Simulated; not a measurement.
## Vibrations at H_i in AlClO (Pmmn)

Aim: the vibrational modes that H_i brings to AlClO (Pmmn) at charge +1. Model: a cell of 48 host atoms with 1 H put in, relaxed beforehand.

Calculated with an electronic-structure code; plane-wave PAW DFT, LDA; finite-displacement force constants among the atoms nearest to a defect, the others at rest.

### 1. The starting structure

The cell holds 49 atoms: 16 Al, 16 Cl, 16 O and 1 H. Its edges and angles: a = 9.511 Å, b = 9.511 Å, c = 7.648 Å, α = 90.0°, β = 90.0°, γ = 81.7°. It derives from AlClO (space group Pmmn). Nearest the centre at fractional (0.571, 0.429, 0.566): Cl41 at 1.13 Å, H49 at 2.08 Å, Cl30 at 2.38 Å, Al25 at 2.64 Å, Cl44 at 2.66 Å, Cl31 at 2.70 Å, O46 at 3.48 Å, O33 at 3.51 Å. The cell carries charge +1.

The cell's shortest repeat is 7.6 Å.

### 2. Vibrational modes, charge +1

Displacing only the atoms next to the defect is far cheaper than the whole cell and serves for modes that stay there; each atom costs up to six self-consistent solves.

The 5 atoms nearest to the defect's light atom are displaced in turn, the others stay at rest.

Input file phon.qp1/input.yaml:

```yaml
crystal:
  lattice:
    - [6.22357683, 7.19266941, 0.0]
    - [-6.22357683, 7.19266941, 0.0]
    - [0.0, 0.0, 7.64751204]
  atoms:
    - { symbol: Al, position: [0.12482599487, 0.36940815023, 0.89013532675] }
    - { symbol: Al, position: [0.37294804058, 0.12128628361, 0.89013354816] }
    - { symbol: Al, position: [0.12375336894, 0.12021335985, 0.10548623827] }
    - { symbol: Al, position: [0.37367682269, 0.37013751392, 0.10382149839] }
    - { symbol: Cl, position: [-0.00356728757, -0.00710681356, 0.67095005062] }
    - { symbol: Cl, position: [0.25107715356, 0.24753760388, 0.67095144017] }
    - { symbol: Cl, position: [-0.00058138247, 0.24454959177, 0.32472374246] }
    - { symbol: Cl, position: [0.24808778013, -0.00411983788, 0.32472432685] }
    - { symbol: O, position: [-0.0010712317, 0.24503502978, 0.94784012526] }
    - { symbol: O, position: [0.2485748823, -0.00461041761, 0.94784084616] }
    - { symbol: O, position: [-0.00141651404, -0.00495670806, 0.04656844761] }
    - { symbol: O, position: [0.24892073394, 0.24538192709, 0.0465648613] }
    - { symbol: Al, position: [0.12267344551, 0.87101950999, 0.89013945003] }
    - { symbol: Al, position: [0.36938408535, 0.62495836792, 0.89755812098] }
    - { symbol: Al, position: [0.12374566127, 0.62021630018, 0.10799059261] }
    - { symbol: Al, position: [0.37055387933, 0.87341057148, 0.10759977432] }
    - { symbol: Cl, position: [-0.00163635368, 0.49760105756, 0.67405931707] }
    - { symbol: Cl, position: [0.24913046777, 0.74281992075, 0.67406128041] }
    - { symbol: Cl, position: [-0.00314625024, 0.74458996144, 0.32254741548] }
    - { symbol: Cl, position: [0.25064676402, 0.49583121448, 0.32253605107] }
    - { symbol: O, position: [-0.00210831412, 0.74494747305, 0.94659297464] }
    - { symbol: O, position: [0.24960794244, 0.49547829636, 0.94658565483] }
    - { symbol: O, position: [0.00014411411, 0.4941401888, 0.04992444755] }
    - { symbol: O, position: [0.24735672178, 0.74628566097, 0.04992905912] }
    - { symbol: Al, position: [0.62849816085, 0.36584480392, 0.89755899322] }
    - { symbol: Al, position: [0.87455880449, 0.11913384854, 0.89013904496] }
    - { symbol: Al, position: [0.62375532816, 0.12020648062, 0.10799134628] }
    - { symbol: Al, position: [0.87694955993, 0.36701422322, 0.10759868885] }
    - { symbol: Cl, position: [0.50114198364, -0.00517226539, 0.67405729953] }
    - { symbol: Cl, position: [0.7463588161, 0.24559358837, 0.67406119617] }
    - { symbol: Cl, position: [0.49937019865, 0.24710710715, 0.32253685658] }
    - { symbol: Cl, position: [0.74813044852, -0.00668412382, 0.32254769174] }
    - { symbol: O, position: [0.49901743891, 0.24606917337, 0.94658661587] }
    - { symbol: O, position: [0.74848835284, -0.00564890575, 0.94659261578] }
    - { symbol: O, position: [0.49768020594, -0.00339565383, 0.04992238239] }
    - { symbol: O, position: [0.74982506554, 0.24381629834, 0.04992810765] }
    - { symbol: Al, position: [0.61901100375, 0.87457203945, 0.89755079439] }
    - { symbol: Al, position: [0.87811096996, 0.61547124351, 0.8975535959] }
    - { symbol: Al, position: [0.6237497108, 0.62021151509, 0.10329353542] }
    - { symbol: Al, position: [0.87382533243, 0.87028569432, 0.10383467455] }
    - { symbol: Cl, position: [0.51406554456, 0.51052368059, 0.66006273163] }
    - { symbol: Cl, position: [0.73343147522, 0.72988877978, 0.6600668153] }
    - { symbol: Cl, position: [0.49896552722, 0.74499967005, 0.32105826222] }
    - { symbol: Cl, position: [0.74853563472, 0.495425952, 0.32105683687] }
    - { symbol: O, position: [0.49756364442, 0.74639840814, 0.94764027183] }
    - { symbol: O, position: [0.74993856467, 0.4940230556, 0.9476454055] }
    - { symbol: O, position: [0.49916611776, 0.4956274192, 0.04055308744] }
    - { symbol: O, position: [0.74833541791, 0.74479582672, 0.04056134996] }
    - { symbol: H, position: [0.6237381551, 0.6201869145, 0.65786814037] }
  host:
    repeats: [2, 2, 1]
    atoms:
      - { symbol: Al, position: [0.25, 0.75, 0.89312455] }
      - { symbol: Al, position: [0.75, 0.25, 0.89312455] }
      # ... 10 more atoms of the perfect host
total_charge: 1
basis:
  ecutwfc: 420
  xc_grid: 2
hamiltonian:
  xc: lda
kpoints:
  mp_grid: { grid: [1, 1, 1] }
scf:
  occupations: { method: fermi_dirac, width: 0.01 }
  max_iter: 80
output: {}
checkpoint:
  read: "../qp1.relax_smeared.run"
  write: "../phon.qp1.run"
  compress: false
  write_wavefunctions: false
  write_every: 100000
phonons:
  supercell: [1, 1, 1]
  displaced_sites: [40, 41, 44, 45, 48]
```

The run is started by

```
> dft run input.yaml --threads 4 --pin off --max-ram 7536MiB --backend cpu --events-out ev --progress --plain --runs-dir out
```

Numbers of over 12 decimals in the logs are rounded to 6 here.

Output:

```text
[... repeated set-up lines and file paths are left out, and long positions are rounded to six places ...]
Warning: the atoms were moved onto the symmetric positions of the space group found under crystal.symmetry.tolerance 1.0e-5 (fractional; [...]
Warning: checkpoint.read: the run can stay near the saved state's solution: 15 site(s) moved relative to the saved geometry (max |Δs| = 5.794e-6 fractional); [...]
Engine: dft, x86_64-unknown-linux-gnu
Pseudopotentials: kind: paw
Pseudopotential: Al, paw, valence charge 3, recommended cutoff 420 eV (normal), Al.paw
Pseudopotential: Cl, paw, valence charge 7, recommended cutoff 420 eV (normal), Cl.paw
Pseudopotential: O, paw, valence charge 6, recommended cutoff 420 eV (normal), O.paw
Pseudopotential: H, paw, valence charge 1, recommended cutoff 420 eV (normal), H.paw
Functional definition: SPW92
  exchange = slater_x
  correlation = pw_c
Crystal: 49 atoms, lattice volume = 684.668 Å³
Basis set: ecut = 420 eV, 13393 PW (Γ), exchange–correlation on 128×128×108 points (8 copies of the dense FFT grid, shifted against one another)
Bands: 177, of which v1, the nominal top of the filled ones, is band 128 counted from 1 (127 counted from 0)
Symmetry: 2 space group operations
k-points: 1
Non-local potential: Al, projectors of the file, l = 0: 2, l = 1: 2, l = 2: 1
Non-local potential: Cl, projectors of the file, l = 0: 2, l = 1: 2, l = 2: 2
Non-local potential: O, projectors of the file, l = 0: 2, l = 1: 2, l = 2: 1
Non-local potential: H, projectors of the file, l = 0: 2, l = 1: 1
PAW form: soft (Blöchl's): semilocal exchange-correlation on the pseudo side does not see the compensation charge
PAW frozen core: Al, regenerated for the run's functional, and the local potential with it (the file was generated under x = pbe(κ = 0.804, μ = 0.219515), c = pbe(β = 0.066725))
PAW frozen core: Cl, regenerated for the run's functional, and the local potential with it (the file was generated under x = pbe(κ = 0.804, μ = 0.219515), c = pbe(β = 0.066725))
PAW frozen core: O, regenerated for the run's functional, and the local potential with it (the file was generated under x = pbe(κ = 0.804, μ = 0.219515), c = pbe(β = 0.066725))
PAW one-centre angular grid: Al, 110 points (default); XC on 64 Gauss nodes
PAW one-centre angular grid: Cl, 110 points (default); XC on 64 Gauss nodes
PAW one-centre angular grid: O, 110 points (default); XC on 64 Gauss nodes
PAW one-centre angular grid: H, 110 points (default); XC on 64 Gauss nodes
Initial density: read from a saved state, or passed on in memory by an earlier SCF of this step, an earlier step, the calling program or the single point that the run made first, carried with its atoms to this geometry
Initial wavefunctions: pseudopotential atomic-orbital guess
Functional: x = slater, c = lda
iter 1 solved again at ethr=1.89e-7 eV; its pass at ethr=3.10e-3 eV (dr2=4.85e-4 eV) is discarded
SCF iter   1: F=—  HF=-33893.858396 eV  |F-HF|=—  |Δ(HF+E_count)|=         —  Δρ=1.96e-6  dr2=2.18e-8  ethr=1.89e-7  ⟨swp⟩=9.0  Hψ=1579  notcnv=0
eigensolver tolerance schedule: the retry pair's looser diagonalisation over-reported the residual by 22290.94 of it (diagonalisation noise at an unbounded share of the residual, at the tolerance the schedule requests for it); [...]
preconditioner: auto → Resta (q_TF=auto, 2.316 Å⁻¹)  ε∞=3.4  [insulator: Δε(μ)=5.488 eV  Ē_g=14.561 eV  σ=0.010 eV  W_gap=1.00  n_scr=148 (ndim 8)  ℏωp=22.7 eV  f_vac=0.019  D(μ)=0.00/eV (n_scr^D=0)  ε∞_Penn≈3.4]
SCF iter   2: F=—  HF=-33893.858712 eV  |F-HF|=—  |Δ(HF+E_count)|=   3.15e-4  Δρ=1.15e-6  dr2=8.68e-9  ethr=8.50e-12  ⟨swp⟩=4.0  Hψ=495  notcnv=0
SCF iter   3: F=—  HF=-33893.858712 eV  |F-HF|=—  |Δ(HF+E_count)|=   1.64e-9  Δρ=6.08e-7  dr2=3.01e-9  ethr=3.39e-12  ⟨swp⟩=3.0  Hψ=306  notcnv=0
[...]
SCF 8 converged in 7 iterations: F = -33893.858703 eV  dr2 = 3.98e-12
[...]
SCF 9 converged in 3 iterations: F = -33893.858705 eV  dr2 = 3.80e-12
[...]
SCF 10 converged in 9 iterations: F = -33893.858688 eV  dr2 = 4.10e-13
[...]
SCF 11 converged in 4 iterations: F = -33893.858684 eV  dr2 = 1.22e-12
[...]
SCF 12 converged in 8 iterations: F = -33893.858692 eV  dr2 = 3.13e-12
[...]
SCF 13 converged in 4 iterations: F = -33893.858690 eV  dr2 = 1.10e-12
[...]
SCF 14 converged in 8 iterations: F = -33893.858674 eV  dr2 = 1.87e-12
[...]
SCF 15 converged in 4 iterations: F = -33893.858676 eV  dr2 = 3.69e-12
[...]
eigensolver tolerance schedule calibrated: the retry pair's looser diagonalisation under-reported the residual by θ = 0.61 (0.11/decade); [...]
[...]
SCF 16 converged in 8 iterations: F = -33893.858621 eV  dr2 = 2.39e-12
[...]
SCF 17 converged in 4 iterations: F = -33893.858621 eV  dr2 = 1.04e-12
[...]
SCF 18 converged in 8 iterations: F = -33893.858676 eV  dr2 = 3.60e-12
[...]
SCF 19 converged in 5 iterations: F = -33893.858678 eV  dr2 = 6.50e-13
SCF converged after 6 iterations
Free energy (F): -33893.858712 eV
Harris-Foulkes:  -33893.858712 eV  (|F-HF|=2.91e-11)
Internal energy: -33893.858712 eV  (E = F + TS)
E sigma→0 (E₀):  -33893.858712 eV
Fermi energy:    6.932485 eV
--- Per-component energies (eV) ---
  E_band       = -467.402090
  E_kinetic    = 5869.466208
  E_local      = -13096.335382  (includes V_loc(G=0)·N_el)
  E_nonlocal   = 1437.901055
  E_hartree    = 4956.297448
  E_xc         = -3523.588244
  E_vxc        = -3956.294292  (∫ρ·V_xc dr)
  E_paw        = -19460.066274  (= ΣΔE_a)
  E_vpaw       = -634.776010  (= ΣTr[D̂ρ^β])
  E_aug_tail   = 0.041586  (compensation charges beyond the density's cutoff)
  E_ewald      = -10083.065184
  E_core_change = 5.490076  (= ΣΔE_core)
  E_smearing   = -0.000000  (= −TS)
  E_closure    = 0.000000  (closes the sum)
  E_deformation_potential = 13.323962  (in the stress; not in F)
  Σ components = -33893.858712   (vs F -33893.858712, Δ=0.00e0)
--- Forces (eV/Å), atoms counted from 1 ---
  atom   1  Al    -0.00061506     0.00055903    -0.00026283
  atom   2  Al     0.00061506     0.00055903    -0.00026283
  [... 22 atoms left out ...]
  atom  25  Al    -0.00154026    -0.00019326    -0.00074931
  [... 4 atoms left out ...]
  atom  30  Cl     0.00088900     0.00009080     0.00031075
  atom  31  Cl    -0.00001089     0.00017022     0.00019896
  [... 1 atom left out ...]
  atom  33  O      0.00015032    -0.00036669     0.00033776
  [... 7 atoms left out ...]
  atom  41  Cl     0.00000000    -0.00053134    -0.00001549
  atom  42  Cl     0.00000000     0.00066610     0.00051245
  atom  43  Cl    -0.00102967    -0.00004160     0.00072458
  atom  44  Cl     0.00102967    -0.00004160     0.00072458
  [... 1 atom left out ...]
  atom  46  O      0.00046541    -0.00001041    -0.00046242
  [... 2 atoms left out ...]
  atom  49  H      0.00000000     0.00012929    -0.00044627
  max |Σ_I F_I| component: 2.25e-7 eV/Å
--- Band table (eV) ---
  k-point 0: bands = ["-14.9836", "-14.2058", "-14.1883", "-14.1778", [... 169 left out ...] "14.1529", "14.1853", "14.1877", "14.3831"]
--- Phonons: 18 displaced members + reference (amplitude 0.0025 Å, Σ member SCF iterations 108) ---
  symmetry images taken by strict's conditions (phonons.symmetry_images: auto; settled by no image being taken that strict refuses)
  force constants formed among 5 of 49 sites (Cl 40, Cl 41, O 44, O 45, H 48); the other 44 at rest. The modes move the named sites alone.
  the frequencies, the zero-point energy and the sums are of the block with the acoustic sum rule laid on its rows. Row sums over every site: 1.5e-4 eV/Å² at the most
  transpose residual: 6.8e-5 eV/Å²
  largest component of a force at the reference: 6.7e-4 eV/Å on a named site, 2.2e-3 eV/Å on a site at rest
  frequencies among the named sites at Γ of the cell (cm⁻¹): 105.51 185.28 205.18 214.88 221.74 320.32 416.32 436.72 441.74 466.31 697.52 701.22 806.22 834.99 977.47
  unstable modes among the named sites: 0
  frequencies as built, with no sum rule (cm⁻¹): 105.51 185.28 205.18 214.88 221.74 320.32 416.33 436.72 441.74 466.31 697.52 701.22 806.23 834.99 977.47
  zero-point energy: 0.435892 eV/cell   skipped modes (ω ≤ 0): 0
  not written: the harmonic force-constant file, the file of eigenvectors (these modes' are written with the force constants), the density of states and the dispersion, which are of every site
```

Run time: 16 s. Hardware: 4 threads of AMD EPYC 9R45, shared host; peak memory 0.76 GiB.

In the SCF lines HF is the Harris–Foulkes energy and dr2 the Hartree energy of the density residual, in eV; the loop may stop once dr2 is under the threshold and the program's other checks hold. Hψ counts applications of the Hamiltonian.

Frequencies (cm⁻¹): 106, 185, 205, 215, 222, 320, 416, 437, 442, 466, 698, 701, 806, 835, 977.

The highest modes, neighbours within 0.3 cm⁻¹ together, with the atoms that hold the largest share of the mass-weighted motion:

```csv
mode (cm⁻¹),modes,mostly on,share
977,1,H49,0.95
835,1,H49,0.98
806,1,H49,0.98
701,1,2 O atoms,0.97
698,1,2 O atoms,1.00
466,1,2 O atoms,1.00
442,1,2 O atoms,1.00
437,1,2 O atoms,0.99
416,1,2 O atoms,0.99
320,1,2 Cl atoms,0.99
222,1,2 Cl atoms,0.98
215,1,2 Cl atoms,1.00
```

Displacements in the mode at 977 cm⁻¹, the longest set to 1:

| atom | x | y | z |
| --- | --- | --- | --- |
| H49 | 0.00 | 1.00 | 0.00 |
| O45 | 0.00 | -0.03 | 0.00 |
| O46 | 0.00 | -0.03 | 0.00 |

The same force constants with one atom's mass changed (harmonic; one of equivalent atoms and modes; a selection: the three modes with most weight on each atom were tried, and rows pass where the shift fits the atom's share). 0.113 u is the muon, whose zero-point motion makes the harmonic value poor.

```csv
atom,mass (u),new mass (u),mode (cm⁻¹),with the new mass (cm⁻¹),old over new
Cl41,35.450,36.966,320,317,1.010
Cl41,35.450,36.966,215,213,1.008
Cl41,35.450,36.966,106,104,1.011
H49,1.008,0.113,835,2474,0.337
H49,1.008,0.113,806,2387,0.338
H49,1.008,2.014,978,738,1.325
H49,1.008,2.014,835,596,1.401
H49,1.008,2.014,806,576,1.400
H49,1.008,3.016,835,494,1.689
H49,1.008,3.016,806,476,1.693
```

### 3. Outcome

| Item | Value |
| --- | --- |
| atoms displaced | 5 |
| highest modes | 977, 835, 806, 701 cm⁻¹ |
| highest mode lies on | H49, share 0.95 |

In words: The highest mode among the displaced atoms lies at 977 cm⁻¹, with a share of 0.95 on H49. More than 3 % above the host's highest zone-centre mode (825 cm⁻¹, from a linear-response run of the host's unit cell, which may be at another functional or a lower cutoff, so it is good to some per cent) lie 977 cm⁻¹ (H49). A mode above the host's spectrum can't spread into the crystal, and holding atoms can only lower the highest mode, so that one is local unless the host has higher modes off the zone centre. In the relaxed cell the nearest neighbours of H49 are Cl41 at 1.58 Å, Cl42 at 1.58 Å and O46 at 2.72 Å. Deuterium moves the 978 cm⁻¹ mode to 738 cm⁻¹, a ratio of 1.325 against √2 = 1.414 for a hydrogen on a fixed wall. The deuterium mode falls into the host's spectrum, where it can mix. Limits: harmonic modes at zero temperature, the far atoms held, one cell of 49 atoms sampled at the zone centre, and LDA's own bond lengths, which move frequencies by a few per cent.

[Logs are printed without paths, hosts, clocks, repeated set-up lines and the standing remarks that a program may print on its own settings, such as how far it seeks lower states.]

[Hosts, paths, dates, database ids (printed as entryN), source tags and the programs' standing remarks are cut or masked in the printed files.]

[For some hosts the program warned that the k-mesh of the response run may be too coarse for force constants and the static dielectric constant; such warnings are not shown here.]
